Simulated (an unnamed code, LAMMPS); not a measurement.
# Which site? a vacancy of O in glassy 68TiO2-32SiO2 (mol %) (84 atoms)

At which site of glassy 68TiO2-32SiO2 (mol %) (84 atoms) does a vacancy of O cost least, and what about the site decides it?

Main program and level: unnamed code; Kohn-Sham DFT, r2SCAN, PAW (set soft_2), plane waves.

### 1. The structure

The cell holds 84 atoms: 19 Ti, 9 Si and 56 O. Its edges and angles: a = 10.322 Å, b = 10.322 Å, c = 10.322 Å, α = 90.0°, β = 90.0°, γ = 90.0°. 84 atoms (19 Ti, 9 Si, 56 O) placed at random at 3.07 g/cm³, melted at 4000 K for 10 ps at fixed volume with the Morse and Coulomb pair potential with partial charges (Pedone, Malavasi, Menziani, Cormack and Segre, J. Phys. Chem. B 110, 11780 (2006)). Quenched from 4000 K to 300 K at 10 K/ps and fixed volume, held 10 ps at zero pressure.

Limits known from the start: The quench rate of 10 K/ps is orders of magnitude faster than experiment, which tends to freeze in extra defects. The starting topology of bonds comes from the classical model, and needn't be the one that DFT or experiment would give. Only the Γ point is sampled, in a cell whose shortest periodic width is 10 Å.

### 2. Single point at the start

The forces at the start show how far the geometry lies from a minimum of this functional.

input.yaml

```yaml
crystal:
  lattice:
    - [10.32186, 0.0, 0.0]
    - [0.0, 10.32186, 0.0]
    - [0.0, 0.0, 10.32186]
  atoms:
    - { symbol: Ti, position: [0.72758, 0.44657, 0.63149] }
    - { symbol: Ti, position: [0.19778, 0.44008, 0.89855] }
    - { symbol: Ti, position: [0.58882, 0.73543, 0.33492] }
    - { symbol: Ti, position: [0.43357, 0.30709, 0.13866] }
    - { symbol: Ti, position: [0.49871, 0.71523, 0.67019] }
    - { symbol: Ti, position: [0.9774, 0.89282, 0.13668] }
    - { symbol: Ti, position: [0.26521, 0.64492, 0.41366] }
    - { symbol: Ti, position: [0.89763, 0.79262, 0.77324] }
    - { symbol: Ti, position: [0.73044, 0.29808, 0.97163] }
    - { symbol: Ti, position: [0.8348, 0.11979, 0.70434] }
    - { symbol: Ti, position: [0.04859, 0.48464, 0.59774] }
    - { symbol: Ti, position: [0.14672, 0.12041, 0.83905] }
    - { symbol: Ti, position: [0.88093, 0.89061, 0.46958] }
    - { symbol: Ti, position: [0.5876, 0.01773, 0.80519] }
    - { symbol: Ti, position: [0.36779, 0.97937, 0.05475] }
    - { symbol: Ti, position: [0.06186, 0.19421, 0.40118] }
    - { symbol: Ti, position: [0.03843, 0.22848, 0.10428] }
    - { symbol: Ti, position: [0.40419, 0.62838, 0.064] }
    - { symbol: Ti, position: [0.23109, 0.76256, 0.85157] }
    - { symbol: Si, position: [0.70456, 0.58153, 0.93365] }
    - { symbol: Si, position: [0.67218, 0.96695, 0.09469] }
    - { symbol: Si, position: [0.75621, 0.20034, 0.28672] }
    - { symbol: Si, position: [0.30644, 0.9683, 0.3797] }
    - { symbol: Si, position: [0.07046, 0.58529, 0.16947] }
    - { symbol: Si, position: [0.60294, 0.0392, 0.48972] }
    - { symbol: Si, position: [0.36616, 0.23696, 0.7061] }
    - { symbol: Si, position: [0.79859, 0.51072, 0.24606] }
    - { symbol: Si, position: [0.47256, 0.37003, 0.454] }
    - { symbol: O, position: [0.04587, 0.72947, 0.11499] }
    - { symbol: O, position: [0.34624, 0.36012, 0.80498] }
    - { symbol: O, position: [0.55848, 0.63245, 0.97333] }
    - { symbol: O, position: [0.06704, 0.78992, 0.82428] }
    - { symbol: O, position: [0.19081, 0.06843, 0.41085] }
    - { symbol: O, position: [0.79236, 0.28339, 0.64943] }
    - { symbol: O, position: [0.63819, 0.07373, 0.63139] }
    - { symbol: O, position: [0.91779, 0.79013, 0.60149] }
    - { symbol: O, position: [0.95019, 0.89133, 0.31182] }
    - { symbol: O, position: [0.77195, 0.54125, 0.09368] }
    - { symbol: O, position: [0.47182, 0.65102, 0.23479] }
    - { symbol: O, position: [0.76332, 0.35956, 0.26548] }
    - { symbol: O, position: [0.20208, 0.60272, 0.25616] }
    - { symbol: O, position: [0.05461, 0.34086, 0.50103] }
    - { symbol: O, position: [0.98012, 0.13159, 0.79362] }
    - { symbol: O, position: [0.46017, 0.29901, 0.31227] }
    - { symbol: O, position: [0.71477, 0.61962, 0.32806] }
    - { symbol: O, position: [0.35443, 0.80266, 0.01374] }
    - { symbol: O, position: [0.35744, 0.45373, 0.08484] }
    - { symbol: O, position: [0.90716, 0.17434, 0.30251] }
    - { symbol: O, position: [0.95246, 0.54627, 0.26107] }
    - { symbol: O, position: [0.70586, 0.906, 0.45615] }
    - { symbol: O, position: [0.38206, 0.50458, 0.45113] }
    - { symbol: O, position: [0.66088, 0.14711, 0.39735] }
    - { symbol: O, position: [0.09598, 0.45634, 0.75833] }
    - { symbol: O, position: [0.22696, 0.17181, 0.70024] }
    - { symbol: O, position: [0.62087, 0.86907, 0.21261] }
    - { symbol: O, position: [0.41724, 0.28177, 0.56997] }
    - { symbol: O, position: [0.72852, 0.44098, 0.86781] }
    - { symbol: O, position: [0.81384, 0.91759, 0.06555] }
    - { symbol: O, position: [0.69933, 0.11405, 0.16074] }
    - { symbol: O, position: [0.87474, 0.52065, 0.59941] }
    - { symbol: O, position: [0.54906, 0.85654, 0.75056] }
    - { symbol: O, position: [0.23398, 0.98378, 0.90356] }
    - { symbol: O, position: [0.45428, 0.99828, 0.45024] }
    - { symbol: O, position: [0.7073, 0.14834, 0.86636] }
    - { symbol: O, position: [0.14422, 0.59982, 0.52442] }
    - { symbol: O, position: [0.58003, 0.31732, 0.04406] }
    - { symbol: O, position: [0.26258, 0.82039, 0.42375] }
    - { symbol: O, position: [0.11791, 0.27866, 0.2467] }
    - { symbol: O, position: [0.6139, 0.40545, 0.50321] }
    - { symbol: O, position: [0.04295, 0.04504, 0.09774] }
    - { symbol: O, position: [0.36784, 0.15815, 0.07326] }
    - { symbol: O, position: [0.14814, 0.25164, 0.9611] }
    - { symbol: O, position: [0.81433, 0.94017, 0.77588] }
    - { symbol: O, position: [0.79834, 0.68772, 0.86687] }
    - { symbol: O, position: [0.55766, 0.97938, 0.99276] }
    - { symbol: O, position: [0.89069, 0.26931, 0.03372] }
    - { symbol: O, position: [0.90868, 0.05128, 0.53933] }
    - { symbol: O, position: [0.32944, 0.73323, 0.71009] }
    - { symbol: O, position: [0.44915, 0.13035, 0.78556] }
    - { symbol: O, position: [0.52454, 0.73462, 0.49638] }
    - { symbol: O, position: [0.33102, 0.95744, 0.22542] }
    - { symbol: O, position: [0.60061, 0.58499, 0.70007] }
    - { symbol: O, position: [0.2593, 0.6038, 0.92333] }
    - { symbol: O, position: [0.08841, 0.47476, 0.05555] }
kpoints:
  mp_grid: { grid: [1, 1, 1] }
hamiltonian:
  xc: r2scan
scf:
  occupations: { method: gaussian, width: 0.025 }
output:
  forces: true
```

Run with:

```
$ dft run input.yaml --threads 4 --pin off --max-ram 8192MiB --backend cpu --events-out ev --progress --plain --runs-dir out
```

Numbers of over 12 decimals in the logs are rounded to 6 here.

Log:

```text
[...]
Pseudopotentials: kind: paw
Pseudopotential: Ti, paw, valence charge 12, recommended cutoff 500 eV (meta_gga), Ti.paw
Pseudopotential: Si, paw, valence charge 4, recommended cutoff 500 eV (meta_gga), Si.paw
Pseudopotential: O, paw, valence charge 6, recommended cutoff 500 eV (meta_gga), O.paw
[... 6 lines on functional and potentials left out ...]
Crystal: 84 atoms, lattice volume = 1099.699 Å³
Basis set: ecut = 500 eV, 28017 PW (Γ), exchange–correlation on 320×320×320 points (64 copies of the dense FFT grid, shifted against one another)
Bands: 384, of which v1, the nominal top of the filled ones, is band 300 counted from 1 (299 counted from 0)
Symmetry: 1 space group operations
Space group: P1 (ITA 1), of the structure as read, at distance tolerance 1.0e-4 Å
k-points: 1
[... 10 lines on functional and potentials left out ...]
Initial density: superposition of atomic densities (neutral atoms: chi_scale 0, normalization atom), corrected by the library's trained network
Initial wavefunctions: pseudopotential atomic-orbital guess
[...]
SCF iter   1: F=—  HF=-85282.623696 eV  |F-HF|=—  |Δ(HF+E_count)|=         —  Δρ=2.05e-2  dr2=5.67e0  dr2_τ=6.15e0  ethr=1.77e-3  ⟨swp⟩=6.0  Hψ=1458  notcnv=0  defer=47
preconditioner: auto → Resta (q_TF=auto, 2.466 Å⁻¹)  ε∞=5.0  [insulator: Δε(μ)=3.447 eV  Ē_g=11.892 eV  σ=0.025 eV  W_gap=1.00  n_scr=256 (ndim 8)  ℏωp=23.7 eV  f_vac=0.125  D(μ)=0.00/eV (n_scr^D=0)  ε∞_Penn≈5.0]
SCF iter   2: F=—  HF=-85283.465329 eV  |F-HF|=—  |Δ(HF+E_count)|=   8.42e-1  Δρ=1.12e-2  dr2=8.80e-1  dr2_τ=3.16e-1  ethr=9.46e-4  ⟨swp⟩=3.0  Hψ=726  notcnv=0  defer=79
SCF iter   3: F=—  HF=-85283.345056 eV  |F-HF|=—  |Δ(HF+E_count)|=   1.20e-1  Δρ=3.68e-3  dr2=1.10e-1  dr2_τ=8.06e-3  ethr=1.47e-4  ⟨swp⟩=4.0  Hψ=509  notcnv=0  defer=42
automatic band count: iteration 3 solves 347 bands in place of 384: the levels show a gap, and the empty bands left out lie too high to hold charge; the band table lists the bands solved (type scf.n_extra_bands for more)
SCF iter   4: F=—  HF=-85283.337005 eV  |F-HF|=—  |Δ(HF+E_count)|=   8.05e-3  Δρ=1.51e-3  dr2=2.41e-2  dr2_τ=3.37e-3  ethr=1.83e-5  ⟨swp⟩=3.0  Hψ=477  notcnv=0  defer=42
SCF iter   5: F=—  HF=-85283.334659 eV  |F-HF|=—  |Δ(HF+E_count)|=   2.35e-3  Δρ=5.21e-4  dr2=3.31e-3  dr2_τ=4.38e-4  ethr=4.02e-6  ⟨swp⟩=4.0  Hψ=500  notcnv=0  defer=42
[...]
SCF iter  11: F=—  HF=-85283.332119 eV  |F-HF|=—  |Δ(HF+E_count)|=   2.80e-7  Δρ=4.95e-6  dr2=3.07e-7  dr2_τ=3.57e-8  ethr=1.51e-10  ⟨swp⟩=2.0  Hψ=543  notcnv=0  defer=42
SCF iter  12: F=-85283.332119 eV  HF=-85283.332119 eV  |F-HF|=3.67e-9  |Δ(HF+E_count)|=   2.42e-8  Δρ=2.02e-6  dr2=5.66e-8  dr2_τ=4.44e-9  ethr=1.67e-11  ⟨swp⟩=2.0  Hψ=1146  notcnv=0
SCF 1 converged in 12 iterations: F = -85283.332119 eV  dr2 = 5.66e-8
[...]
SCF converged after 12 iterations
Free energy (F): -85283.332119 eV
Harris-Foulkes:  -85283.332119 eV  (|F-HF|=3.67e-9)
Internal energy: -85283.332119 eV  (E = F + TS)
E sigma→0 (E₀):  -85283.332119 eV
Fermi energy:    5.892322 eV
--- Per-component energies (eV) ---
[...]
Σ components = -85283.332119   (vs F -85283.332119, Δ=0.00e0)
--- Forces (eV/Å), atoms counted from 1 ---
  atom   1  Ti    -2.29747386    -0.40768711     1.46618284
  atom   2  Ti     0.78531428    -2.01290166     0.76091317
  atom   3  Ti     0.21013314     1.49437039    -1.33026293
  atom   4  Ti    -0.35806767    -0.56279826    -0.51509014
[...]
atom  84  O      0.03320660     0.25933114    -0.10879499
  max |Σ_I F_I| component: 1.04e-4 eV/Å
```

Run time: 34 s. Hardware: 4 threads of Arm Neoverse V2, shared host; peak memory 3.2 GiB.

In the SCF lines HF is the Harris–Foulkes energy and dr2 the Hartree energy of the density residual, in eV; the loop may stop once dr2 is under the threshold and the program's other checks hold. Hψ counts applications of the Hamiltonian.

The r.m.s. force at the start is 1.1 eV/Å.

### 3. Relaxation

The atoms are relaxed in the fixed cell, aiming at the force tolerance of the input.

input.yaml

```yaml
crystal:
  lattice:
    - [10.32186, 0.0, 0.0]
    - [0.0, 10.32186, 0.0]
    - [0.0, 0.0, 10.32186]
  atoms:
    [... the 84 atom lines of step 2 ...]
kpoints:
  mp_grid: { grid: [1, 1, 1] }
hamiltonian:
  xc: r2scan
scf:
  occupations: { method: gaussian, width: 0.025 }
output:
  forces: true
relax:
  f_tol: 0.05
  max_steps: 120
```

Log:

```text
[...]
Crystal: 84 atoms, lattice volume = 1099.699 Å³
Basis set: ecut = 500 eV, 28017 PW (Γ), exchange–correlation on 320×320×320 points (64 copies of the dense FFT grid, shifted against one another)
Bands: 384, of which v1, the nominal top of the filled ones, is band 300 counted from 1 (299 counted from 0)
Symmetry: 1 space group operations
[...]
k-points: 1
[...]
SCF iter   1: F=—  HF=-85282.623695 eV  |F-HF|=—  |Δ(HF+E_count)|=         —  Δρ=2.05e-2  dr2=5.67e0  dr2_τ=6.15e0  ethr=1.77e-3  ⟨swp⟩=6.0  Hψ=1458  notcnv=0  defer=47
[...]
SCF iter   8: F=-85283.332108 eV  HF=-85283.332115 eV  |F-HF|=7.17e-6  |Δ(HF+E_count)|=   8.94e-6  Δρ=4.11e-5  dr2=2.27e-5  dr2_τ=2.31e-6  ethr=1.04e-8  ⟨swp⟩=2.0  Hψ=1232  notcnv=0
SCF 1 converged in 8 iterations: F = -85283.332108 eV  dr2 = 2.27e-5
[...]
relax step   1: F+E_penalty+E_count = -85283.33210819 eV  Δ(F+E_penalty+E_count) = +0.000e0 eV  max|allowed force component| = 5.120e0 eV/Å  Δτ_max = 0.0000 Å  (8 SCF iters, dr2 threshold 6.25e-5 eV, accepted)
[... from here on, the SCF cycles and remarks between the steps are left out ...]
relax step   2: F+E_penalty+E_count = -85287.25387108 eV  Δ(F+E_penalty+E_count) = -3.922e0 eV  max|allowed force component| = 3.282e0 eV/Å  Δτ_max = 0.1947 Å  (8 SCF iters, dr2 threshold 1.00e-4 eV, accepted)
relax step   3: F+E_penalty+E_count = -85288.94864868 eV  Δ(F+E_penalty+E_count) = -1.695e0 eV  max|allowed force component| = 6.855e-1 eV/Å  Δτ_max = 0.2000 Å  (8 SCF iters, dr2 threshold 1.00e-4 eV, accepted)
relax step   4: F+E_penalty+E_count = -85289.22574853 eV  Δ(F+E_penalty+E_count) = -2.771e-1 eV  max|allowed force component| = 2.323e-1 eV/Å  Δτ_max = 0.2000 Å  (8 SCF iters, dr2 threshold 2.94e-5 eV, accepted)
relax step   5: F+E_penalty+E_count = -85289.27625399 eV  Δ(F+E_penalty+E_count) = -5.051e-2 eV  max|allowed force component| = 3.220e-1 eV/Å  Δτ_max = 0.2000 Å  (10 SCF iters, dr2 threshold 3.37e-6 eV, accepted)
relax step   6: F+E_penalty+E_count = -85289.25479736 eV  Δ(F+E_penalty+E_count) = +2.146e-2 eV  max|allowed force component| = 6.909e-1 eV/Å  Δτ_max = 0.2000 Å  (9 SCF iters, dr2 threshold 1.19e-5 eV, rejected (line search))
relax step   7: F+E_penalty+E_count = -85289.35633905 eV  Δ(F+E_penalty+E_count) = -8.009e-2 eV  max|allowed force component| = 9.961e-2 eV/Å  Δτ_max = 0.0961 Å  (11 SCF iters, accepted)
relax step   8: F+E_penalty+E_count = -85289.38053290 eV  Δ(F+E_penalty+E_count) = -2.419e-2 eV  max|allowed force component| = 2.440e-1 eV/Å  Δτ_max = 0.0973 Å  (12 SCF iters, accepted)
relax step   9: F+E_penalty+E_count = -85289.39528058 eV  Δ(F+E_penalty+E_count) = -1.475e-2 eV  max|allowed force component| = 1.406e-1 eV/Å  Δτ_max = 0.0363 Å  (7 SCF iters, dr2 threshold 5.70e-6 eV, accepted)
relax step  10: F+E_penalty+E_count = -85289.40804199 eV  Δ(F+E_penalty+E_count) = -1.276e-2 eV  max|allowed force component| = 1.304e-1 eV/Å  Δτ_max = 0.0835 Å  (8 SCF iters, dr2 threshold 6.56e-6 eV, accepted)
relax step  11: F+E_penalty+E_count = -85289.41236459 eV  Δ(F+E_penalty+E_count) = -4.323e-3 eV  max|allowed force component| = 8.995e-2 eV/Å  Δτ_max = 0.0191 Å  (7 SCF iters, dr2 threshold 5.65e-6 eV, accepted)
relax step  12: F+E_penalty+E_count = -85289.41502874 eV  Δ(F+E_penalty+E_count) = -2.664e-3 eV  max|allowed force component| = 3.226e-2 eV/Å  Δτ_max = 0.0148 Å  (7 SCF iters, dr2 threshold 3.85e-6 eV, accepted)
relax step  13: F+E_penalty+E_count = -85289.41502924 eV  Δ(F+E_penalty+E_count) = -4.967e-7 eV  max|allowed force component| = 3.226e-2 eV/Å  Δτ_max = 0.0000 Å  (4 SCF iters, accepted)
[...]
SCF iter   2: F=-85289.415029 eV  HF=-85289.415029 eV  |F-HF|=5.12e-9  |Δ(HF+E_count)|=   2.71e-9  Δρ=9.03e-7  dr2=1.94e-8  dr2_τ=1.01e-9  ethr=8.40e-12  ⟨swp⟩=3.0  Hψ=981  notcnv=0
SCF 14 converged in 2 iterations: F = -85289.415029 eV  dr2 = 1.94e-8
SCF converged after 2 iterations
Free energy (F): -85289.415029 eV
[...]
Internal energy: -85289.415029 eV  (E = F + TS)
E sigma→0 (E₀):  -85289.415029 eV
Fermi energy:    5.826440 eV
[...]
Σ components = -85289.415029   (vs F -85289.415029, Δ=0.00e0)
--- Forces (eV/Å), atoms counted from 1 ---
  atom   1  Ti    -0.00213808    -0.02757586    -0.00969125
  atom   2  Ti    -0.00104596    -0.01038152    -0.00069686
  atom   3  Ti     0.01011294     0.00075588    -0.00538916
  atom   4  Ti     0.00404441    -0.00357828     0.01146460
[...]
atom  84  O      0.00560641    -0.00236666    -0.00755940
  max |Σ_I F_I| component: 5.73e-5 eV/Å
--- Relaxed structure (13 steps of the walk, 12 accepted, 0 SCFs on fresh bases) ---
  F+E_penalty+E_count = -85289.41502924 eV   max|allowed force component| = 3.226e-2 eV/Å
  atoms:
    - { symbol: Ti, position: [0.710796, 0.462109, 0.646381] }
    - { symbol: Ti, position: [0.191036, 0.433666, 0.907057] }
    - { symbol: Ti, position: [0.582122, 0.739208, 0.304917] }
    - { symbol: Ti, position: [0.438291, 0.307749, 0.148957] }
[...]
- { symbol: O, position: [0.089012, 0.459295, 0.065987] }
```

It took 5.6 min on 4 threads; peak memory 3.2 GiB; 22 min of CPU time.

The relaxation converged after 13 steps, 6.08 eV below its start, with a largest force component of 0.032 eV/Å.

(Continued in part 2 of 3.)

[Logs are printed without paths, hosts, clocks, repeated set-up lines and the standing remarks that a program may print on its own settings, such as how far it seeks lower states.]

[Hosts, paths, dates, database ids (printed as entryN), source tags and the programs' standing remarks are cut or masked in the printed files.]
